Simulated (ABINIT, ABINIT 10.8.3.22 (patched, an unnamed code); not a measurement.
# Quasiparticle gap of BN (P6_3mc) in ABINIT

Aim: the G0W0 gap of BN (P6_3mc) on PBEsol, step by step.

Method: PBEsol and many-body steps on it, plane waves, in ABINIT 10.8.3.22 (patched build).

This is a report of a sequence of runs, with most program output left out.

The database entry behind the starting cell has ideal inner coordinates that were not refined, so it need not match the best structure at ambient conditions.

### 1. The structure

Symmetry: P6_3mc, No. 186, hexagonal system. Conventional cell: a = 2.536 Å, b = 2.536 Å, c = 4.199 Å, α = 90.00°, β = 90.00°, γ = 120.00°. B has 4 N at 1.56 to 1.57 Å nearest. Nearest to N lie 4 B at 1.56 to 1.57 Å. Farther neighbours and most contacts between anions are not listed.

The cell and positions come from the Crystallography Open Database and are kept as given unless a step says otherwise. This is not the form that BN usually takes at ambient conditions.

### 2. Ground state

This step: ABINIT 10.8.3.22 (patched build); DFT, PBEsol, plane waves, norm-conserving pseudopotentials.

The ground-state density comes first.

File run.abi:

```
acell 3*1.0 Angstrom
rprim 
  2.536000000002 -0.000000000000 0.000000000000
  -1.268000000000 2.196240423999 0.000000000000
  0.000000000000 0.000000000000 4.199000000000
ntypat 2
znucl 5 7
natom 4
typat 1 1 2 2
xred 
  0.666666666667 0.333333333333 0.000000000000
  0.333333333333 0.666666666667 0.500000000000
  0.666666666667 0.333333333333 0.375000000000
  0.333333333333 0.666666666667 0.875000000000
pp_dirpath "pseudos"
pseudos "B.upf, N.upf"
ecut 36
ngkpt 9 9 6
nshiftk 1
shiftk 0 0 0
kptopt 1
chksymbreak 0
nband 14
occopt 1
tolvrs 1e-10
nstep 60
prtwf 0
optforces 0
optstress 0
indata_prefix "in"
outdata_prefix "out"
tmpdata_prefix "tmp"
```

On the command line:

```bash
$ abinit run.abi > log
```

It took 20 s on 1 MPI rank of Arm Neoverse V2, shared host; peak memory 0.08 GiB.

Numbers from this step:

| Property | Result |
| --- | --- |
| total energy | -727.6677 eV |
| gap | 5.041 eV |
| k of the valence top | 0, 0, 0 |
| k of the conduction bottom | 0.3333, 0.3333, 0 |
| least direct gap | 8.317 eV |

The gap is indirect, with the least direct gap 3.28 eV higher.

### 3. Bands along the symmetry lines

The cheap functional maps the bands first; the places of the edges decide which points the dearer methods must see.

File run.abi:

```
acell 3*1.0 Angstrom
rprim 
  2.536000000002 -0.000000000000 0.000000000000
  -1.268000000000 2.196240423999 0.000000000000
  0.000000000000 0.000000000000 4.199000000000
ntypat 2
znucl 5 7
natom 4
typat 1 1 2 2
xred 
  0.666666666667 0.333333333333 0.000000000000
  0.333333333333 0.666666666667 0.500000000000
  0.666666666667 0.333333333333 0.375000000000
  0.333333333333 0.666666666667 0.875000000000
pp_dirpath "pseudos"
pseudos "B.upf, N.upf"
ecut 36
iscf -2
irdden 1
kptopt 0
nkpt 75
kpt 
  0.00000000 0.00000000 0.00000000
  0.06250000 0.00000000 0.00000000
  0.12500000 0.00000000 0.00000000
  0.18750000 0.00000000 0.00000000
  0.25000000 0.00000000 0.00000000
  0.31250000 0.00000000 0.00000000
  0.37500000 0.00000000 0.00000000
  0.43750000 0.00000000 0.00000000
  0.50000000 0.00000000 0.00000000
  0.47916667 0.04166667 0.00000000
  0.45833333 0.08333333 0.00000000
  0.43750000 0.12500000 0.00000000
  0.41666666 0.16666666 0.00000000
  0.39583333 0.20833333 0.00000000
  0.37500000 0.25000000 0.00000000
  0.35416666 0.29166666 0.00000000
  0.33333333 0.33333333 0.00000000
  0.29166666 0.29166666 0.00000000
  0.25000000 0.25000000 0.00000000
  0.20833333 0.20833333 0.00000000
  0.16666666 0.16666666 0.00000000
  0.12500000 0.12500000 0.00000000
  0.08333333 0.08333333 0.00000000
  0.04166667 0.04166667 0.00000000
  0.00000000 0.00000000 0.00000000
  0.00000000 0.00000000 0.06250000
  0.00000000 0.00000000 0.12500000
  0.00000000 0.00000000 0.18750000
  0.00000000 0.00000000 0.25000000
  0.00000000 0.00000000 0.31250000
  0.00000000 0.00000000 0.37500000
  0.00000000 0.00000000 0.43750000
  0.00000000 0.00000000 0.50000000
  0.06250000 0.00000000 0.50000000
  0.12500000 0.00000000 0.50000000
  0.18750000 0.00000000 0.50000000
  0.25000000 0.00000000 0.50000000
  0.31250000 0.00000000 0.50000000
  0.37500000 0.00000000 0.50000000
  0.43750000 0.00000000 0.50000000
  0.50000000 0.00000000 0.50000000
  0.47916667 0.04166667 0.50000000
  0.45833333 0.08333333 0.50000000
  0.43750000 0.12500000 0.50000000
  0.41666666 0.16666666 0.50000000
  0.39583333 0.20833333 0.50000000
  0.37500000 0.25000000 0.50000000
  0.35416666 0.29166666 0.50000000
  0.33333333 0.33333333 0.50000000
  0.29166666 0.29166666 0.50000000
  0.25000000 0.25000000 0.50000000
  0.20833333 0.20833333 0.50000000
  0.16666666 0.16666666 0.50000000
  0.12500000 0.12500000 0.50000000
  0.08333333 0.08333333 0.50000000
  0.04166667 0.04166667 0.50000000
  0.00000000 0.00000000 0.50000000
  0.50000000 0.00000000 0.50000000
  0.50000000 0.00000000 0.43750000
  0.50000000 0.00000000 0.37500000
  0.50000000 0.00000000 0.31250000
  0.50000000 0.00000000 0.25000000
  0.50000000 0.00000000 0.18750000
  0.50000000 0.00000000 0.12500000
  0.50000000 0.00000000 0.06250000
  0.50000000 0.00000000 0.00000000
  0.33333333 0.33333333 0.50000000
  0.33333333 0.33333333 0.43750000
  0.33333333 0.33333333 0.37500000
  0.33333333 0.33333333 0.31250000
  0.33333333 0.33333333 0.25000000
  0.33333333 0.33333333 0.18750000
  0.33333333 0.33333333 0.12500000
  0.33333333 0.33333333 0.06250000
  0.33333333 0.33333333 0.00000000
istwfk *1
nband 15
nbdbuf 2
tolwfr 1e-08
nstep 40
prtwf 0
prtvol 0
indata_prefix "in"
outdata_prefix "out"
tmpdata_prefix "tmp"
```

On the command line:

```bash
$ abinit run.abi > log
```

Run time: 20 s. Hardware: 1 MPI rank; peak memory 0.08 GiB.

Numbers from this step:

```yaml
gap: 5.041 eV
k_of_the_valence_top: 0, 0, 0
k_of_the_conduction_bottom: 0.3333, 0.3333, 0
least_direct_gap: 8.317 eV
```

The gap is 5.041 eV, as in the run before at this level.

Electronic bands along the path, in eV, zero at the top of the highest filled band; v1 is the highest filled band, c1 the lowest empty one:

| point | v4 | v3 | v2 | v1 | c1 | c2 | c3 | c4 |
| --- | --- | --- | --- | --- | --- | --- | --- | --- |
| Γ | -2.14 | -0.25 | 0.00 | 0.00 | 8.45 | 8.45 | 8.61 | 9.70 |
| halfway | -3.87 | -3.79 | -1.62 | -1.17 | 7.31 | 9.39 | 10.20 | 11.09 |
| M | -6.99 | -5.06 | -4.50 | -2.15 | 6.70 | 7.91 | 10.70 | 11.57 |
| halfway | -6.64 | -6.55 | -4.68 | -3.66 | 6.27 | 9.38 | 11.79 | 13.23 |
| K | -7.26 | -5.57 | -5.49 | -5.49 | 5.04 | 13.55 | 13.55 | 13.82 |
| halfway | -5.77 | -3.66 | -2.23 | -1.97 | 8.38 | 8.96 | 10.36 | 11.65 |
| Γ | -2.14 | -0.25 | 0.00 | 0.00 | 8.45 | 8.45 | 8.61 | 9.70 |
| halfway | -1.88 | -1.88 | -0.38 | -0.38 | 8.88 | 8.88 | 9.26 | 9.67 |
| A | -1.19 | -1.19 | -1.19 | -1.19 | 9.60 | 9.60 | 10.01 | 10.01 |
| halfway | -4.15 | -4.15 | -2.71 | -2.71 | 7.92 | 7.92 | 11.35 | 11.35 |
| L | -3.83 | -3.83 | -3.61 | -3.61 | 6.55 | 6.55 | 10.08 | 10.08 |
| halfway | -5.84 | -5.84 | -3.23 | -3.23 | 7.97 | 7.97 | 11.00 | 11.00 |
| H | -7.91 | -7.91 | -3.07 | -3.07 | 9.37 | 9.37 | 10.11 | 10.11 |
| halfway | -4.39 | -4.39 | -3.52 | -3.52 | 8.86 | 8.86 | 10.82 | 10.82 |
| A | -1.19 | -1.19 | -1.19 | -1.19 | 9.60 | 9.60 | 10.01 | 10.01 |
| jump to L | -3.83 | -3.83 | -3.61 | -3.61 | 6.55 | 6.55 | 10.08 | 10.08 |
| halfway | -5.55 | -4.73 | -3.56 | -2.72 | 6.79 | 6.83 | 11.07 | 11.82 |
| M | -6.99 | -5.06 | -4.50 | -2.15 | 6.70 | 7.91 | 10.70 | 11.57 |
| jump to H | -7.91 | -7.91 | -3.07 | -3.07 | 9.37 | 9.37 | 10.11 | 10.11 |
| halfway | -8.31 | -6.41 | -4.10 | -4.10 | 6.64 | 10.97 | 10.97 | 13.04 |
| K | -7.26 | -5.57 | -5.49 | -5.49 | 5.04 | 13.55 | 13.55 | 13.82 |

### 4. Empty states on the mesh, 3×3×2 mesh, 23 bands

The sums over transitions need many empty states on a uniform mesh; this step solves for them.

File run.abi:

```
acell 3*1.0 Angstrom
rprim 
  2.536000000002 -0.000000000000 0.000000000000
  -1.268000000000 2.196240423999 0.000000000000
  0.000000000000 0.000000000000 4.199000000000
ntypat 2
znucl 5 7
natom 4
typat 1 1 2 2
xred 
  0.666666666667 0.333333333333 0.000000000000
  0.333333333333 0.666666666667 0.500000000000
  0.666666666667 0.333333333333 0.375000000000
  0.333333333333 0.666666666667 0.875000000000
pp_dirpath "pseudos"
pseudos "B.upf, N.upf"
ecut 36
ngkpt 3 3 2
nshiftk 1
shiftk 0 0 0
kptopt 1
chksymbreak 0
iscf -2
irdden 1
istwfk *1
nband 23
nbdbuf 4
tolwfr 1e-09
nstep 60
prtvol 0
indata_prefix "in"
outdata_prefix "out"
tmpdata_prefix "tmp"
```

On the command line:

```bash
$ abinit run.abi > log
```

Wall time 3.2 s (1 MPI rank); peak memory 0.06 GiB.

Numbers from this step:

```yaml
gap: 5.041 eV
k_of_the_valence_top: 0, 0, 0
k_of_the_conduction_bottom: 0.3333, 0.3333, 0
least_direct_gap: 8.446 eV
k_points_computed: 6
lowest_point_of_the_top_converged_band_above_the_valence_top: 20.93 eV
```

On this mesh the gap is 5.041 eV.

### 5. Screening, 3×3×2 mesh, 19 bands, screening to 98 eV

The RPA dielectric matrix is built and inverted for each q.

This step: RPA screening on PBEsol, plane waves, norm-conserving pseudopotentials.

Edit run.abi of step 4 so:

```diff
@@ -22,10 +22,11 @@
 chksymbreak 0
-iscf -2
-irdden 1
 istwfk *1
-nband 23
-nbdbuf 4
-tolwfr 1e-09
-nstep 60
-prtvol 0
+occopt 1
+irdwfk 1
+optdriver 3
+nband 19
+ecuteps 3.6
+inclvkb 2
+awtr 1
+symchi 1
 indata_prefix "in"
```

On the command line:

```bash
$ abinit run.abi > log
```

The job ended after 1.8 s (1 MPI rank; peak memory 0.08 GiB).

This step gave:

```yaml
eps_infinity_with_local_fields_on_this_mesh_along_the_program_s_q_direction: 5.193
the_same_without_local_fields: 5.412
plasma_frequency: 30.71 eV
plane_waves_in_the_screening_matrix: 43
```

Local fields lower ε∞ by 4 %. On a Γ-centred mesh this coarse the value itself is usually too large, while a short band sum pulls it down.

### 6. Self-energy, 3×3×2 mesh, 19 bands, screening to 98 eV

The self-energy is evaluated for the states that the input lists, and the levels follow from it, in one-shot runs by the linearised quasiparticle equation.

This step: G0W0 on PBEsol, plane waves, norm-conserving pseudopotentials.

Edit run.abi of step 5 so:

```diff
@@ -25,8 +25,17 @@
 irdwfk 1
-optdriver 3
+optdriver 4
 nband 19
+gwcalctyp 0
+ecutsigx 36
+symsigma 1
+nkptgw 2
+kptgw 
+  0.0000000000 0.0000000000 0.0000000000
+  0.3333333333 0.3333333333 0.0000000000
+bdgw 
+  7 10
+  7 11
 ecuteps 3.6
-inclvkb 2
-awtr 1
-symchi 1
+irdscr 1
+ppmodel 1
 indata_prefix "in"
```

On the command line:

```bash
$ abinit run.abi > log
```

Elapsed: 1.6 s, on 1 MPI rank; peak memory 0.09 GiB.

This step gave:

```
G0W0 gap on the points computed              : 6.779 eV
starting gap on the mesh                     : 5.041 eV
k of the valence top                         : 0, 0, 0
k of the conduction bottom                   : 0.3333, 0.3333, 0
Z at the valence top                         : 0.837
Z at the conduction bottom                   : 0.869
least direct G0W0 gap on the computed points : 10.79 eV
```

The gap on the mesh goes from 5.04 eV to 6.78 eV, a correction of +1.74 eV.

Limits: finite bands, cutoff and mesh; coarse k mesh. v1 is the top filled band, c1 the lowest empty one. The levels before and after the correction (eV, zero at the valence-band top of each column):

|  | conduction bottom | valence top |
| --- | --- | --- |
| Kohn-Sham | 5.04 | 0.00 |
| G0W0 | 6.78 | 0.00 |

|  | level | energy (eV) |
| --- | --- | --- |
| Kohn-Sham | Γ v2-v1 | 0.000 |
| Kohn-Sham | Γ c1-c2 | 8.446 |
| Kohn-Sham | (0.333 0.333 0) v2-v1 | -5.489 |
| Kohn-Sham | (0.333 0.333 0) c1 | 5.041 |
| Kohn-Sham | (0.333 0.333 0) c2-c3 | 13.547 |
| G0W0 | Γ v2-v1 | 0.000 |
| G0W0 | Γ c1-c2 | 10.790 |
| G0W0 | (0.333 0.333 0) v2-v1 | -6.143 |
| G0W0 | (0.333 0.333 0) c1 | 6.779 |
| G0W0 | (0.333 0.333 0) c2-c3 | 16.269 |

### 7. Where the time went

Times are wall times on 1 MPI rank of Arm Neoverse V2, shared host, good to a factor of about two.

| step | time | share | memory (GiB) |
| --- | --- | --- | --- |
| ground state | 20 s | 43 % | 0.08 |
| bands along the symmetry lines | 20 s | 43 % | 0.08 |
| empty states on the mesh | 3.2 s | 7 % | 0.06 |
| screening | 1.8 s | 4 % | 0.08 |
| self-energy | 1.6 s | 3 % | 0.09 |

### 8. Outcome

| Item | Value |
| --- | --- |
| PBEsol gap | 5.04 eV, indirect |
| G0W0 gap on the mesh | 6.78 eV |
| GW settings | 3×3×2 mesh, 19 bands, screening to 98 eV, Godby-Needs plasmon pole |
| known limits | not at the basis limit; coarse k mesh |

What this shows: G0W0 moves the gap on the mesh from 5.04 eV to 6.78 eV (+1.74 eV), with Z of 0.84 and 0.87 at the edges. Local fields lower the RPA ε∞ on this mesh from 5.41 to 5.19; a Γ-centred mesh this coarse tends to raise both, most where the direct gap is narrow, while a short band sum lowers them. Only 2 of the mesh's irreducible points were corrected, so a valley elsewhere could overtake. Bands and cutoff are finite, so the gap is not at the basis limit. The miss can reach some tenths of an eV and take either sign; the mesh is an error of its own. In the G0W0 run levels were corrected at 2 k points alone, so a gap called «on the mesh» is the least over those, and an edge elsewhere would be missed. The 3×3×2 mesh is coarse for this cell, which bears on the long-range parts of exchange and screening.

[Paths, hosts, dates, memory and timing lines, banners, echoed tables and standing remarks are left out of the program output.]

[Logs are printed without paths, hosts, clocks, repeated set-up lines and the standing remarks that a program may print on its own settings, such as how far it seeks lower states.]

[Runs of the session that timed out or met a known fault of the program may be left out.]

[Hosts, paths, dates, database ids (printed as entryN), source tags and the programs' standing remarks are cut or masked in the printed files.]

[G0W0 gaps are taken among the corrected bands and points alone; a level outside them can change the order at an edge.]

[Where the unnamed code stands beside ABINIT at settings called matched, ABINIT's density can come from a denser mesh and the files from another edition; pairs whose starting gaps differed by over 0.03 eV were left out, so agreement reads better than it is.]
